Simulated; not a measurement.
# Charge state +1 of I_i (8-fold void) in NaI (Fm-3m), part 2 of 2

How does the lattice of NaI (Fm-3m) respond to I_i (8-fold void) at charge +1, and which states lie at the filling edge? The model is a cell of 54 host atoms with 1 I put in.

Plane-wave PAW DFT, PBEsol; relaxation and single points of a defect supercell at fixed charge in a uniform background.

So far: Starting point; Geometry, PBEsol.

## Step 3: Single point on the relaxed structure

Level of this step: plane-wave PAW DFT, PBEsol; single point of a charged defect supercell on the structure relaxed with PBEsol; PAW set soft_1.

Defect states can disperse in a cell of this size, so the energy is taken again at a 2×2×2 shifted mesh, on the relaxed structure. This run also reports how far each state near the gap is spread.

The sampling is now a 2×2×2 shifted mesh.

Contents of qp1.point/input.yaml:

```yaml
crystal:
  checkpoint: "../qp1.relax_smeared.run"
  host: checkpoint
total_charge: 1
basis:
  ecutwfc: 420
  xc_grid: 2
hamiltonian:
  xc: pbesol
  pseudopotentials: { kind: paw, paw: { folder: soft_1 }, xc_functional: pbe }
kpoints:
  mp_grid: { grid: [2, 2, 2], shift: [0.5, 0.5, 0.5] }
scf:
  occupations: { method: fermi_dirac, width: 0.01 }
  max_iter: 80
output:
  forces: true
  eigenvalues: true
  charged_corrections:
    epsilon: 3.48
    static_epsilon: 7.34
    defect_position: [0.75, 0.083333, 0.75]
  eigenstates: { localisation: true }
  populations: true
  band_densities: [{ bands: [v1, v1] }, { bands: [c1, c1] }]
  write_density: true
  write_potential: true
  volumetric_format: npy
checkpoint:
  read: "../qp1.relax_smeared.run"
  write: "../qp1.point.run"
  compress: false
  write_wavefunctions: false
  write_every: 100000
```

Launch:

```sh
$ dft run input.yaml --threads 4 --pin off --max-ram 15073MiB --backend cpu --events-out ev --progress --plain --runs-dir out
```

Numbers of over 12 decimals in the logs are rounded to 6 here.

The program printed:

```text
[...]
crystal.checkpoint: the structure is that of <dir>, a `relax` run, at its step 14: its result, under pbesol at a charge of 1 e; 55 atoms read, 0 with a starting moment; crystal.structure_sha256 for this input is
[...]
Crystal: 55 atoms, lattice volume = 1771.634 Å³
Basis set: ecut = 420 eV, 34621 PW (Γ), exchange–correlation on 192×192×192 points (8 copies of the dense FFT grid, shifted against one another)
Bands: 431, of which v1, the nominal top of the filled ones, is band 359 counted from 1 (358 counted from 0)
Symmetry: 1 space group operations
[...]
k-points: 4 of 8 (time reversal used)
[...]
SCF iter   7: F=-248026.653464 eV  HF=-248026.653464 eV  |F-HF|=4.36e-8  |Δ(HF+E_count)|=   1.37e-7  Δρ=1.23e-6  dr2=7.97e-8  ethr=1.39e-11  ⟨swp⟩=19.8  Hψ=16018  notcnv=0
SCF 1 converged in 7 iterations: F = -248026.653464 eV  dr2 = 7.97e-8
[...]
SCF converged after 7 iterations
Free energy (F): -248026.653464 eV
[...]
Internal energy: -248026.653464 eV  (E = F + TS)
E sigma→0 (E₀):  -248026.653464 eV
Fermi energy:    4.279767 eV
[...]
--- Forces (eV/Å), atoms counted from 1 ---
  atom   1  Na    -0.00041930     0.00203952    -0.00064655
  atom   2  I      0.00345777    -0.00104571    -0.00021908
  [... 2 atoms left out ...]
  atom   5  Na    -0.00109836    -0.00226398     0.00502705
  [... 18 atoms left out ...]
  atom  24  I      0.00914552     0.00014828     0.00099188
  atom  25  Na     0.00439975     0.00030800    -0.00001577
  [... 11 atoms left out ...]
  atom  37  Na     0.00537991     0.00293561    -0.00378250
  [... 2 atoms left out ...]
  atom  40  I      0.00050318     0.20667576    -0.20711793
  atom  41  Na     0.00132946    -0.00494976     0.00203578
  atom  42  I      0.00158796    -0.00309335    -0.00427477
  [... 4 atoms left out ...]
  atom  47  Na    -0.00846529    -0.00210851     0.00129890
  [... 6 atoms left out ...]
  atom  54  I      0.00030522    -0.26670478     0.26725001
  atom  55  I     -0.00016100     0.13697658    -0.13634082
  max |Σ_I F_I| component: 8.33e-5 eV/Å
--- Charged-cell corrections in eV (Makov–Payne, q = +1.000 e, ε = 3.480 of the electrons, 7.340 with the ions) ---
[...]
E_corr1          = +0.493845  (monopole, q²α_M/2εL)
  F Makov-Payne    = n/a  (the rows are of the electrons' constant alone; dft place-levels tells what screens the charge)
[...]
--- Band table (eV) ---
[...]
[... further k-points left out ...]
--- Löwdin populations: 55 sites ---
  site symbol       q [e]
     0     Na      8.3855
     1      I     17.5603
  [... 2 atoms left out ...]
     4     Na      8.3842
  [... 18 atoms left out ...]
    23      I     17.5637
    24     Na      8.3859
  [... 11 atoms left out ...]
    36     Na      8.3785
  [... 2 atoms left out ...]
    39      I     17.3234
    40     Na      8.3842
    41      I     17.5636
  [... 4 atoms left out ...]
    46     Na      8.3835
  [... 6 atoms left out ...]
    53      I     17.1310
    54      I     16.9940
  spilling = 0.001704 (of n_electrons = 718.000000)
--- Band densities, each state counted as filled ---
  window                                       electrons  max residual (eV)  cut levels
  bands: [v1, v1]                               2.000000             2.1e-9           0
  bands: [c1, c1]                               2.000000             2.4e-4           0
```

Run time: 6.7 min. Hardware: 4 threads of Arm Neoverse V2, shared host; peak memory 11 GiB.

The column dr2 measures how far the density is from self-consistency, as an energy; F and HF (Harris–Foulkes) agree once it is small.

Under PBEsol at a 2×2×2 shifted mesh the largest force component on this structure is 0.27 eV/Å, so it isn't at rest in these settings.

States next to the filling edge at the first k-point, on the run's own zero (eigenstates.tsv). The participation number counts the atoms that a state is spread over, of 55; bands count from 0.

| spin | band | energy (eV) | occupation | participation | largest share on | share |
| --- | --- | --- | --- | --- | --- | --- |
| both | 353 | 3.339 | 2.00 | 22.1 | I6 | 0.06 |
| both | 354 | 3.373 | 2.00 | 27.7 | I12 | 0.06 |
| both | 355 | 3.382 | 2.00 | 22.9 | I32 | 0.06 |
| both | 356 | 3.471 | 2.00 | 28.2 | I52 | 0.06 |
| both | 357 | 3.500 | 2.00 | 24.7 | I50 | 0.08 |
| both | 358 | 3.517 | 2.00 | 22.8 | I55 | 0.09 |
| both | 359 | 5.436 | 0.00 | 4.0 | I55 | 0.33 |
| both | 360 | 7.433 | 0.00 | 52.4 | Na17 | 0.03 |
| both | 361 | 8.372 | 0.00 | 37.7 | Na37 | 0.07 |
| both | 362 | 8.412 | 0.00 | 41.8 | Na17 | 0.04 |
| both | 363 | 8.425 | 0.00 | 42.5 | Na5 | 0.06 |

Under PBEsol at the first k-point of a 2×2×2 shifted mesh, the highest filled state is spread over 23 of 55 atoms, and the lowest empty one, 1.92 eV above it, is spread over 4 of 55 atoms.

Valence electrons by atom (Löwdin), nearest atoms first, with the excess over far atoms of the same element, which can also hold differences between inequivalent host sites (the log counts sites from 0):

```
atom  distance from the centre (Å)  electrons  excess
 I55                          1.62     16.994  -0.558
Na37                          2.81      8.379  -0.009
 I24                          2.82     17.564   0.011
 I42                          2.83     17.564   0.011
Na47                          2.84      8.384  -0.004
 I40                          3.10     17.323  -0.229
 Na5                          3.31      8.384  -0.003
Na41                          3.32      8.384  -0.003
```

Smooth density of the highest filled band in the ac plane at fractional y = 0.083, through the centre.

Ten even steps from '0' (0.00 × 1e-2 Å⁻³) to '9' (2.83 × 1e-2 Å⁻³), each cell a mean:
```
00000000000000000000000000000000000000
00000000000000000000100000000010000000
00000000000000000002442100000134310000
00000000000000000013786200000136863100
00000000000000000002576300000002576310
00000000000000000000122100123210022210
00000000000000000000000000148973100000
00000000000000000000000000026996300000
00000000000000000000000000001233100000
00000000000000000000000000000000000000
00000000000000000000000000000000000000
00000000000000000000000000000000000000
00000000000000000000000000000000000000
00000000000000000000000000000000000000
00000000000000000000000000000000000000
00000000000000000000000000000000000000
00000000000000000000000000000000000000
00000000000000000000000000000000000000
00000000000000000000000000000000000000
00000000000000000000000000000000000000
00000000000000000000000000000000000000
00000000000000000000000000000000000000
00000000000000000000000000000000000000
00000000000000000000000000000000000000
```
Columns run along a (13.6 Å), rows up along c (13.6 Å).

Smooth density of the lowest empty band in the ac plane at fractional y = 0.083, through the centre.

Ten even steps from '0' (0.000 Å⁻³) to '9' (0.073 Å⁻³), each cell a mean:
```
00000000000000000000000000000000000000
00000000000000000000000000000000000000
00000000000000000000000000000000000000
00000000000000000000000000000000000000
00000000000000000000000000000000000000
00000000000000000000000000000000000000
00000000000000000000000000001110000000
00000000000000000000000000014675210000
00000000000000000000000000013799621000
00000000000000000000000000000234321000
00000000000000000000000000000000000000
00000000000000000000000000000001221000
00000000000000000000000000000000122100
00000000000000000000000000000000000000
00000000000000000000000000000000000000
00000000000000000000000000000000000000
00000000000000000000000000000000000000
00000000000000000000000000000000000000
00000000000000000000000000000000000000
00000000000000000000000000000000000000
00000000000000000000000000000000000000
00000000000000000000000000000000000000
00000000000000000000000000000000000000
00000000000000000000000000000000000000
```
Columns run along a (13.6 Å), rows up along c (13.6 Å).

Electrostatic potential energy in the ac plane at fractional y = 0.083, through the centre. With pseudopotentials it is smooth inside the atoms' cores, unlike the true potential.

Ten even steps from '0' (-5.8 eV) to '9' (9.3 eV), each cell a mean:
```
57889998875446789999886534688999988654
67787656787666788755788766678875578776
88887300268888887510147888888851014788
99998510026899998730004899999974000579
99999874236899999985335799999998633579
99999998777899999998877899999999987788
88999999877889999988778899987778998877
56789998876567899987655678886546788875
33578888875446788888753467887544678875
65567777787656788777765557888765678887
87777642468887888642467777889876667888
99998751036899998751036889999987556789
99999986556899999986456899999998766789
99999998878899999999878899999999988889
99999999887889999999887788999999988788
78999999876668899999886667899999987666
67899999876446789999887545688999988655
67887656787656788766778765678765678876
88887300268887888620137888888751015788
99998620037899999740004799999873001589
99999975457899999986334799999998644689
99999998878899999999877889999999987789
99999999877889999999887788999999988778
78999999865567899999876556899999987656
```
Columns run along a (13.6 Å; values clipped at the 3rd and 97th percentile), rows up along c (13.6 Å).

From the caveats of place-levels on the PBEsol run of this state at a 2×2×2 shifted mesh, each cut to its opening words:

- charge +1: it parts from the run at its places by a charge that spreads by about 3 Å along one vector (1.9 Å or more is wide), by its potential at epsilon 3.48, taken for [...]
- charge +1: its displacements don't fall off away from the defect: farther atoms stand 0.075 Å off the host's places

## Step 4: Summary of results

* charge: +1
* total moment: none, the run has no spin polarisation
* energy gained in the first finished relaxation of this state as set up: 6.20 eV, from the start as set up
* largest displacement from the places given at the start: 1.62 Å
* neighbours of I55: I 2.89, Na 2.95, Na 2.95, I 3.05, Na 3.76, Na 3.77 Å
* highest filled state at the first k-point: spread over 23 of 55 atoms
* lowest empty state at the first k-point: 1.92 eV above it, spread over 4 of 55 atoms

In words: At charge +1 the cell relaxes by 6.20 eV from its start (a figure that depends in part on that start) in its first finished relaxation; after the last one (PBEsol) atoms stand up to 1.62 Å from the places given at the start; at the first k-point the highest filled state is spread over 23 of 55 atoms and the lowest empty one lies 1.92 eV above it. place-levels (PBEsol) holds charge +1 at 0 μB (lowest) and 2 μB (1.13 eV over the lowest), and puts (+1/0) at 1.56 eV above the valence top, with a gap of 3.59 eV. The energy fell by 6.199 eV from the randomly displaced start; against the sites as typed, I55 ends farthest off, by 1.62 Å, once the mean shift is taken out. I55 ends 1.62 Å from where it was put, so the defect's name tells the start alone. Against a neutral run at the same places, place-levels reads the difference in charge as wide (2.98 Å where it is widest against the cell, wide from 1.92 Å); the carrier so read can be that of either run. Fixed occupations did not converge here, and a width of 0.01 eV did. What this leaves open: PBEsol makes the gap too small and tends to spread out bound carriers; spin–orbit coupling, which can matter with heavy atoms, is left out; force components of up to 0.27 eV/Å remain in a run at the final settings.

[Logs are printed without paths, hosts, clocks, repeated set-up lines and the standing remarks that a program may print on its own settings, such as how far it seeks lower states.]

[Hosts, paths, dates, database ids (printed as entryN), source tags and the programs' standing remarks are cut or masked in the printed files.]

[A defect's name tells the site on which it was built; relaxed atoms can leave that site.]

[For some hosts the program warned that the k-mesh of the response run may be too coarse for force constants and the static dielectric constant; such warnings are not shown here.]
